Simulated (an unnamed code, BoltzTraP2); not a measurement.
# Band extrema and thermoelectric coefficients of GaN

Wanted: the gap, valleys, effective masses and constant-relaxation-time transport of GaN.

Method: DFT LDA, scalar-relativistic, plane waves, PAW; PAW set soft_1, in the unnamed code.

## Step 1: Starting point

It takes space group F-43m (No. 216, cubic). Conventional cell: a = 4.507 Å, b = 4.507 Å, c = 4.507 Å, α = 90.00°, β = 90.00°, γ = 90.00°. Nearest to Ga lie 4 N at 1.95 Å. N has 4 Ga at 1.95 Å nearest. Farther neighbours and most contacts between anions are not listed.

Structure file:

```cif
data_structure
_symmetry_space_group_name_H-M 'F-43m'
_symmetry_Int_Tables_number 216
_cell_length_a 4.5070
_cell_length_b 4.5070
_cell_length_c 4.5070
_cell_angle_alpha 90.000
_cell_angle_beta 90.000
_cell_angle_gamma 90.000
_cell_volume 91.55
loop_
_atom_site_label
_atom_site_type_symbol
_atom_site_symmetry_multiplicity
_atom_site_Wyckoff_symbol
_atom_site_fract_x
_atom_site_fract_y
_atom_site_fract_z
_atom_site_occupancy
Ga1 Ga 4 a 0.00000 0.00000 0.00000 1
N1 N 4 d 0.25000 0.25000 0.75000 1
```

## Step 2: A first look on a coarse mesh

A cheap first run: it tells metal from semiconductor and sets the mesh and the occupations of what follows.

Input file input.yaml:

```yaml
crystal:
  lattice:
    - [0.0, 2.253501, 2.253501]
    - [2.253501, 0.0, 2.253501]
    - [2.253501, 2.253501, 0.0]
  atoms:
    - { symbol: Ga, position: [0.0, 0.0, 0.0] }
    - { symbol: "N", position: [0.25, 0.25, 0.25] }
kpoints:
  mp_grid: { grid: [8, 8, 8] }
hamiltonian:
  xc: lda
  pseudopotentials: { kind: paw, paw: { folder: soft_1 }, xc_functional: pbe }
scf:
  occupations: { method: gaussian, width: 0.05 }
output:
  forces: true
  stress: true
  eigenvalues: true
```

On the command line:

```bash
dft run input.yaml --threads 4 --pin off --max-ram 9216MiB --backend cpu --events-out ev --progress --plain --runs-dir out
```

Numbers of over 12 decimals in the logs are rounded to 6 here.

What it wrote:

```text
Engine: dft, aarch64-unknown-linux-gnu
Pseudopotentials: kind: paw
Pseudopotential: Ga, paw, valence charge 13, recommended cutoff 420 eV (normal), soft_1/Ga.paw
Pseudopotential: N, paw, valence charge 5, recommended cutoff 420 eV (normal), soft_1/N.paw
Functional definition: SPW92
  exchange = slater_x
  correlation = pw_c
Crystal: 2 atoms, lattice volume = 22.888 Å³
Basis set: ecut = 420 eV, 459 PW (Γ)
Bands: 13, of which v1, the nominal top of the filled ones, is band 9 counted from 1 (8 counted from 0)
Symmetry: 24 space group operations
Space group: F-43m (ITA 216), of the structure as read, at distance tolerance 2.8e-5 Å
k-points: 29 of 512 (time reversal used)
Non-local potential: Ga, projectors of the file, l = 0: 2, l = 1: 2, l = 2: 3, l = 3: 1
Non-local potential: N, projectors of the file, l = 0: 2, l = 1: 2, l = 2: 1
PAW form: soft (Blöchl's): semilocal exchange-correlation on the pseudo side does not see the compensation charge
PAW frozen core: Ga, regenerated for the run's functional, and the local potential with it (the file was generated under x = pbe(κ = 0.804, μ = 0.219515), c = pbe(β = 0.066725))
PAW frozen core: N, regenerated for the run's functional, and the local potential with it (the file was generated under x = pbe(κ = 0.804, μ = 0.219515), c = pbe(β = 0.066725))
PAW one-centre angular grid: Ga, 590 points (default); XC on 64 Gauss nodes
PAW one-centre angular grid: N, 110 points (default); XC on 64 Gauss nodes
Initial density: superposition of atomic densities (chi_scale 0.1, normalization cell, long waves kept (reshape's long-wave potential 0.00 eV rms))
Initial wavefunctions: pseudopotential atomic-orbital guess
Functional: x = slater, c = lda
SCF iter   1: F=—  HF=-4082.668633 eV  |F-HF|=—  |Δ(HF+E_count)|=         —  Δρ=1.02e-1  dr2=2.07e0  ethr=3.10e-3  ⟨swp⟩=4.5  Hψ=1895  notcnv=0
preconditioner: auto → none  [insulator: Δε(μ)=2.583 eV  Ē_g=19.055 eV  σ=0.050 eV  W_gap=1.00  n_scr=8 (ndim 8)  ℏωp=32.9 eV  f_vac=0.000  D(μ)=0.00/eV (n_scr^D=0)  ε∞_Penn≈4.0]
SCF iter   2: F=—  HF=-4082.150420 eV  |F-HF|=—  |Δ(HF+E_count)|=   5.18e-1  Δρ=3.89e-2  dr2=2.87e-1  ethr=3.10e-3  ⟨swp⟩=2.6  Hψ=873  notcnv=0
SCF iter   3: F=—  HF=-4082.078670 eV  |F-HF|=—  |Δ(HF+E_count)|=   7.17e-2  Δρ=1.13e-2  dr2=1.18e-2  ethr=1.60e-3  ⟨swp⟩=2.9  Hψ=712  notcnv=0
SCF iter   4: F=—  HF=-4082.071160 eV  |F-HF|=—  |Δ(HF+E_count)|=   7.51e-3  Δρ=1.79e-3  dr2=3.04e-4  ethr=6.58e-5  ⟨swp⟩=2.0  Hψ=798  notcnv=0
SCF iter   5: F=—  HF=-4082.071000 eV  |F-HF|=—  |Δ(HF+E_count)|=   1.60e-4  Δρ=2.83e-4  dr2=6.57e-6  ethr=1.69e-6  ⟨swp⟩=2.0  Hψ=635  notcnv=0
SCF iter   6: F=—  HF=-4082.071002 eV  |F-HF|=—  |Δ(HF+E_count)|=   1.64e-6  Δρ=1.66e-5  dr2=3.19e-8  ethr=5.56e-10  ⟨swp⟩=4.0  Hψ=2073  notcnv=0
SCF iter   7: F=-4082.071002 eV  HF=-4082.071002 eV  |F-HF|=3.64e-12  |Δ(HF+E_count)|=   4.52e-9  Δρ=1.06e-6  dr2=1.05e-10  ethr=1.77e-10  ⟨swp⟩=1.6  Hψ=1305  notcnv=0
SCF 1 converged in 7 iterations: F = -4082.071002 eV  dr2 = 1.05e-10
  greatest PAW one-centre occupation: 0.996 electrons in one spin orbital (limit 2), on the Ga atom at site 0 (counted from 0), in its partial waves of l = 2
SCF converged after 7 iterations
Free energy (F): -4082.071002 eV
Harris-Foulkes:  -4082.071002 eV  (|F-HF|=3.64e-12)
Internal energy: -4082.071002 eV  (E = F + TS)
E sigma→0 (E₀):  -4082.071002 eV
Fermi energy:    10.137439 eV
--- Per-component energies (eV) ---
  E_band       = -13.277297
  E_kinetic    = 240.319894
  E_local      = -1417.505221  (includes V_loc(G=0)·N_el)
  E_nonlocal   = -51.953986
  E_hartree    = 893.131422
  E_xc         = -121.311580
  E_vxc        = -130.752928  (∫ρ·V_xc dr)
  E_paw        = -2039.126135  (= ΣΔE_a)
  E_vpaw       = -439.648457  (= ΣTr[D̂ρ^β])
  E_aug_tail   = 0.000756  (compensation charges beyond the density's cutoff)
  E_ewald      = -1587.434678
  E_core_change = 1.808525  (= ΣΔE_core)
  E_smearing   = -0.000000  (= −TS)
  E_closure    = -0.000000  (closes the sum)
  Σ components = -4082.071002   (vs F -4082.071002, Δ=0.00e0)
--- Forces (eV/Å), atoms counted from 1 ---
  atom   1  Ga    -0.00000000     0.00000000     0.00000000
  atom   2  N     -0.00000000     0.00000000     0.00000000
  max |Σ_I F_I| component: 3.05e-16 eV/Å
--- Stress (GPa, compression-positive) ---
       -6.506783       0.000000      -0.000000
       -0.000000      -6.506783       0.000000
       -0.000000       0.000000      -6.506783
  P = ⅓ Tr σ = -6.5068 GPa (-65.068 kbar)
--- Band table (eV; the first three rows and the last of 29) ---
  k-point 0: bands = [... 5 lower, -3.9989, 9.2687, 9.2687, 9.2687, 11.0046, 19.3935, 19.3935, 19.3935]
  k-point 1: bands = [... 5 lower, -4.0006, 7.7470, 9.1047, 9.1047, 12.1294, 18.6821, 19.6319, 19.6319]
  k-point 2: bands = [... 5 lower, -3.9138, 5.4015, 8.7413, 8.7413, 13.2791, 17.8813, 19.8602, 19.8602]
  k-point 28: bands = [... 5 lower, -1.8289, 3.4907, 5.5310, 5.5819, 15.3895, 17.4966, 19.4212, 20.1804]
```

Elapsed: 1 s, on 4 threads of Arm Neoverse V2, shared host; peak memory 0.26 GiB.

In the SCF lines HF is the Harris–Foulkes energy and dr2 the Hartree energy of the density residual, in eV; the loop may stop once dr2 is under the threshold and the program's other checks hold. Hψ counts applications of the Hamiltonian.

This step gave:

```
free energy                         : -4082.0710 eV
pressure                            : -6.507 GPa
energy per atom                     : -2041.0355 eV
volume per atom                     : 11.44 Å³/atom
VBM k                               : 0, 0, 0
CBM k                               : 0, 0, 0
gap on the ground-state mesh        : 1.736 eV
direct gap on the ground-state mesh : 1.736 eV
```

The cell starts stretched (-6.5 GPa), and the mesh shows a gap of 1.74 eV.

## Step 3: Run at the given cell

The cell keeps its given size, so that the results do not carry the functional's error in volume. Symmetry or small forces leave the ions in place.

input.yaml, the sections that differ from step 2:

```yaml
kpoints:
  mp_grid: { grid: [10, 10, 10] }
scf:
  occupations: { method: gaussian, width: 0.02 }
output:
  forces: true
  stress: true
  eigenvalues: true
  populations: true
# crystal, hamiltonian: as in step 2
```

What it wrote:

```text
[...]
Crystal: 2 atoms, lattice volume = 22.888 Å³
Basis set: ecut = 420 eV, 459 PW (Γ)
Bands: 13, of which v1, the nominal top of the filled ones, is band 9 counted from 1 (8 counted from 0)
Symmetry: 24 space group operations
[...]
k-points: 47 of 1000 (time reversal used)
[...]
SCF iter   1: F=—  HF=-4082.668753 eV  |F-HF|=—  |Δ(HF+E_count)|=         —  Δρ=1.02e-1  dr2=2.07e0  ethr=3.10e-3  ⟨swp⟩=4.9  Hψ=3143  notcnv=0
[...]
SCF iter   7: F=-4082.071386 eV  HF=-4082.071386 eV  |F-HF|=9.09e-13  |Δ(HF+E_count)|=   4.66e-9  Δρ=1.07e-6  dr2=1.08e-10  ethr=1.84e-10  ⟨swp⟩=1.6  Hψ=2020  notcnv=0
SCF 1 converged in 7 iterations: F = -4082.071386 eV  dr2 = 1.08e-10
[...]
SCF converged after 7 iterations
Free energy (F): -4082.071386 eV
[...]
Internal energy: -4082.071386 eV  (E = F + TS)
E sigma→0 (E₀):  -4082.071386 eV
Fermi energy:    10.136320 eV
[...]
--- Stress (GPa, compression-positive) ---
       -6.500312      -0.000000      -0.000000
        0.000000      -6.500312       0.000000
       -0.000000       0.000000      -6.500312
  P = ⅓ Tr σ = -6.5003 GPa (-65.003 kbar)
--- Band table (eV; the first three rows and the last of 47) ---
  k-point 0: bands = [... 5 lower, -3.9989, 9.2681, 9.2681, 9.2681, 11.0043, 19.3935, 19.3935, 19.3935]
  k-point 1: bands = [... 5 lower, -4.0002, 8.1754, 9.1603, 9.1603, 11.8436, 18.8911, 19.5574, 19.5574]
  k-point 2: bands = [... 5 lower, -3.9990, 6.3574, 8.8943, 8.8943, 12.8945, 18.1186, 19.8239, 19.8239]
  k-point 46: bands = [... 5 lower, -1.8566, 3.4355, 5.6353, 5.6607, 15.0000, 17.3039, 19.8672, 20.2615]
--- Löwdin populations: 2 sites ---
  site symbol       q [e]
     0     Ga     12.2578
     1      N      5.7172
  spilling = 0.001388 (of n_electrons = 18.000000)
```

Run time: 0.79 s. Hardware: 4 threads; peak memory 0.29 GiB; 2.4 s of CPU time.

This step gave:

- free energy: -4082.0714 eV
- pressure: -6.500 GPa
- energy per atom: -2041.0357 eV

At this level the gap is 1.74 eV on the k-mesh of the self-consistent run, which can miss the band edges.

## Step 4: Band mesh and path

Transport needs the bands over the whole zone. They are solved at fixed density on 24×24×24 points, with empty bands.

input.yaml, the sections that differ from step 3:

```yaml
kpoints:
  mp_grid: { grid: [10, 10, 10] }
  band_path:
    path:
      - [[0.0, 0.0, 0.0], [-0.5, -0.5, 0.0], [-0.375, -0.375, 0.25]]
      - [[-0.375, 0.0, 0.375], [0.0, 0.0, 0.0], [0.0, 0.0, 0.5], [-0.5, -0.25, 0.25], [-0.5, -0.5, 0.0]]
    npoints: 8
scf:
  occupations: { method: gaussian, width: 0.01 }
  n_extra_bands: 8
output:
  eigenvalues: true
  boltztrap: { nscf_kmesh: [24, 24, 24] }
checkpoint:
  read: start.run
  write: ck
  compress: false
  write_wavefunctions: false
  write_every: 100000
# crystal, hamiltonian: as in step 3
```

What it wrote:

```text
[...]
Crystal: 2 atoms, lattice volume = 22.888 Å³
Basis set: ecut = 420 eV, 459 PW (Γ)
Bands: 17, of which v1, the nominal top of the filled ones, is band 9 counted from 1 (8 counted from 0)
Symmetry: 24 space group operations
[...]
k-points: 47 of 1000 (time reversal used)
[...]
Stability of the state it starts from, as read at its close in the unpolarized treatment: not read negative (Ritz values of 1 − χ₀K, real part plus size of imaginary part, from 0.96 to 1.4, by its mixing steps under the symmetry group of the SCF that read it)
[...]
iter 1 solved again at ethr=2.01e-7 eV; its pass at ethr=3.10e-3 eV (dr2=3.62e-5 eV) is discarded
SCF iter   1: F=—  HF=-4082.071386 eV  |F-HF|=—  |Δ(HF+E_count)|=         —  Δρ=1.39e-6  dr2=1.83e-10  ethr=2.01e-7  ⟨swp⟩=2.7  Hψ=5787  notcnv=0
eigensolver tolerance schedule: the retry pair's looser diagonalisation over-reported the residual by 198469.89 of it (diagonalisation noise at an unbounded share of the residual, at the tolerance the schedule requests for it); recorded, not acted on — ethr = c·dr2/N_el stays at c = 1.0e-1
[...]
SCF iter   6: F=-4082.071386 eV  HF=-4082.071386 eV  |F-HF|=9.09e-13  |Δ(HF+E_count)|=  4.55e-13  Δρ=6.59e-9  dr2=4.53e-15  ethr=1.00e-12  ⟨swp⟩=1.0  Hψ=1786  notcnv=0
SCF 1 converged in 6 iterations: F = -4082.071386 eV  dr2 = 4.53e-15
[...]
NSCF: frozen V_eff on 50 k-points
[...]
SCF converged after 6 iterations
Free energy (F): -4082.071386 eV
[...]
Internal energy: -4082.071386 eV  (E = F + TS)
E sigma→0 (E₀):  -4082.071386 eV
Fermi energy:    10.136222 eV
[...]
--- Band table (eV; the first three rows and the last of 47) ---
  k-point 0: bands = [... 5 lower, -3.9989, 9.2681, 9.2681, 9.2681, 11.0043, 19.3935, 19.3935, 19.3935, ... 4 higher]
  k-point 1: bands = [... 5 lower, -4.0002, 8.1754, 9.1603, 9.1603, 11.8436, 18.8911, 19.5574, 19.5574, ... 4 higher]
  k-point 2: bands = [... 5 lower, -3.9990, 6.3574, 8.8943, 8.8943, 12.8945, 18.1186, 19.8239, 19.8239, ... 4 higher]
  k-point 46: bands = [... 5 lower, -1.8566, 3.4355, 5.6353, 5.6607, 15.0000, 17.3039, 19.8672, 20.2615, ... 4 higher]
```

Wall time 3.5 s (4 threads); peak memory 0.32 GiB.

Electronic bands along the path, in eV, zero at the Fermi level of the run; v1 is the highest filled band, c1 the lowest empty one:

| point | v3 | v2 | v1 | c1 | c2 |
| --- | --- | --- | --- | --- | --- |
| Γ | -0.87 | -0.87 | -0.87 | 0.87 | 9.26 |
| halfway | -4.29 | -2.37 | -2.37 | 3.65 | 6.35 |
| X | -7.08 | -3.60 | -3.60 | 2.39 | 5.61 |
| halfway | -6.98 | -4.25 | -3.46 | 2.98 | 6.07 |
| U | -6.81 | -5.17 | -3.06 | 4.02 | 6.84 |
| jump to K | -6.81 | -5.17 | -3.06 | 4.02 | 6.84 |
| halfway | -5.07 | -3.02 | -1.41 | 4.29 | 7.47 |
| Γ | -0.87 | -0.87 | -0.87 | 0.87 | 9.26 |
| halfway | -4.74 | -1.40 | -1.40 | 3.14 | 7.75 |
| L | -7.98 | -1.85 | -1.85 | 3.67 | 7.73 |
| halfway | -7.36 | -3.91 | -2.66 | 5.64 | 6.03 |
| W | -6.65 | -4.61 | -4.55 | 5.25 | 7.36 |
| halfway | -6.89 | -4.12 | -4.09 | 3.62 | 6.43 |
| X | -7.08 | -3.60 | -3.60 | 2.39 | 5.61 |

The electronic bands as a text plot (rows in eV, shown from -8.0 to 5.6 only):

```
    5.3 |            +        ++                        ++++
    4.8 |                  +                         +      +
    4.2 |                 +     +                   +
    3.6 |     ++++       +                   +++++++         +
    3.1 |    +    +    ++        ++         +                 +
    2.5 |  ++      ++++            ++      +                   ++
    1.9 |                                ++
    1.4 | +                          +  +
    0.8 |+                            ++
    0.2 |
   -0.3 |
   -0.9 |**                      **********
   -1.5 | ***                   *  ***  *  *****
   -2.0 |    *              **** **             ******
   -2.6 |  ** ****         *       **    **         * *
   -3.2 |    *    *     ***     *                    * *
   -3.7 |          *****      ** **        *          * *     ***
   -4.3 |     **       **                              * *****
   -4.9 |                *  **  *           *           ***
   -5.4 |       **        **
   -6.0 |         *           **             **
   -6.6 |          **    *****                          *****
   -7.1 |            ****                      *      **     ****
   -7.7 |                                       ******
         Γ           X  U|K            Γ         L        W     X
```

On this path the gap is direct, 1.74 eV, with the valence top at Γ and the conduction bottom at Γ.

## Step 5: Curvature at the band edges

Central differences along 13 directions give the curvature at each extremum. Two step lengths are used, which the caption names.

input.yaml, the sections that differ from step 4:

```yaml
kpoints:
  mp_grid: { grid: [10, 10, 10] }
output:
  eigenvalues: true
  eigenstates:
    kpoints:
      - [0.0, 0.0, 0.0]
      - [0.0, 0.002869247, 0.002869247]
      - [0.002869247, 0.0, 0.002869247]
      - [0.002869247, 0.002869247, 0.0]
      - [0.002028864, 0.002028864, 0.004057727]
      - [-0.002028864, 0.002028864, 0.0]
      - [0.002028864, 0.004057727, 0.002028864]
      - [-0.002028864, 0.0, 0.002028864]
      [... 98 more points cut here ...]
# crystal, hamiltonian, scf, checkpoint: as in step 4
```

What it wrote:

```text
[...]
Crystal: 2 atoms, lattice volume = 22.888 Å³
Basis set: ecut = 420 eV, 459 PW (Γ)
Bands: 17, of which v1, the nominal top of the filled ones, is band 9 counted from 1 (8 counted from 0)
Symmetry: 24 space group operations
[...]
k-points: 47 of 1000 (time reversal used)
[...]
SCF iter   6: F=-4082.071386 eV  HF=-4082.071386 eV  |F-HF|=9.09e-13  |Δ(HF+E_count)|=  4.55e-13  Δρ=6.59e-9  dr2=4.53e-15  ethr=1.00e-12  ⟨swp⟩=1.0  Hψ=1786  notcnv=0
SCF 1 converged in 6 iterations: F = -4082.071386 eV  dr2 = 4.53e-15
[...]
SCF converged after 6 iterations
Free energy (F): -4082.071386 eV
[...]
Internal energy: -4082.071386 eV  (E = F + TS)
E sigma→0 (E₀):  -4082.071386 eV
Fermi energy:    10.136222 eV
[...]
--- Band table (eV; the first three rows and the last of 47) ---
  k-point 0: bands = [... 5 lower, -3.9989, 9.2681, 9.2681, 9.2681, 11.0043, 19.3935, 19.3935, 19.3935, ... 4 higher]
  k-point 1: bands = [... 5 lower, -4.0002, 8.1754, 9.1603, 9.1603, 11.8436, 18.8911, 19.5574, 19.5574, ... 4 higher]
  k-point 2: bands = [... 5 lower, -3.9990, 6.3574, 8.8943, 8.8943, 12.8945, 18.1186, 19.8239, 19.8239, ... 4 higher]
  k-point 46: bands = [... 5 lower, -1.8566, 3.4355, 5.6353, 5.6607, 15.0000, 17.3039, 19.8672, 20.2615, ... 4 higher]
```

It took 1.4 s on 4 threads; peak memory 0.28 GiB; 4.8 s of CPU time.

Numbers from this step:

```
gap                             : 1.736 eV
least direct gap at the extrema : 1.736 eV
```

Principal masses from central differences at 0.008 and 0.03 1/Å; none where several bands meet, where no mass tensor could be fitted or where the gap at the point is too small for a parabola. Band extrema:

| band | point | k1 | k2 | k3 | valleys in the zone | degeneracy | E - E_VBM (eV) | direct gap there (eV) | m1 (m_e) | m2 (m_e) | m3 (m_e) | DOS mass of one valley (m_e) | conductivity mass (m_e) | non-parabolicity (1/eV) |
| --- | --- | --- | --- | --- | --- | --- | --- | --- | --- | --- | --- | --- | --- | --- |
| conduction | Γ | 0 | 0 | 0 | 1 | 1 | 1.736 | 1.736 | 0.159 | 0.159 | 0.159 | 0.159 | 0.159 | - |
| valence | Γ | 0 | 0 | 0 | 1 | 3 | 0 | 1.736 | - | - | - | - | - | - |

Cartesian directions of the cell. Directional masses, by row:

| band | point | branch from the edge | offset from the edge (eV) | m along 100 (m_e) | m along 010 (m_e) | m along 001 (m_e) | m along 110 (m_e) | m along 101 (m_e) | m along 011 (m_e) | m along 111 (m_e) |
| --- | --- | --- | --- | --- | --- | --- | --- | --- | --- | --- |
| conduction | Γ | 1 | 0 | 0.159 | 0.159 | 0.159 | 0.159 | 0.159 | 0.159 | 0.159 |
| valence | Γ | 1 | 0 | 0.867 | 0.867 | 0.867 | 5.21 | 5.21 | 5.21 | 1.95 |
| valence | Γ | 2 | 0 | 0.867 | 0.867 | 0.867 | 0.866 | 0.866 | 0.866 | 1.95 |
| valence | Γ | 3 | 0 | 0.163 | 0.163 | 0.163 | 0.141 | 0.141 | 0.141 | 0.135 |

The band alignment (eV, zero at the valence-band maximum):

|  | energy (eV) |
| --- | --- |
| conduction Γ | 1.74 |
| valence Γ | 0.00 |
| valence Γ | 0.00 |
| valence Γ | 0.00 |

The refined gap is 1.736 eV, within a few meV of the value on the ground-state mesh. The valence top is threefold here, which spin–orbit coupling would split.

(Part 1 of 2 ends here.)

[Launcher and loader lines and one remark on files are left out of these logs.]

[Logs are printed without paths, hosts, clocks, repeated set-up lines and the standing remarks that a program may print on its own settings, such as how far it seeks lower states.]

[Hosts, paths, dates, database ids (printed as entryN), source tags and the programs' standing remarks are cut or masked in the printed files.]
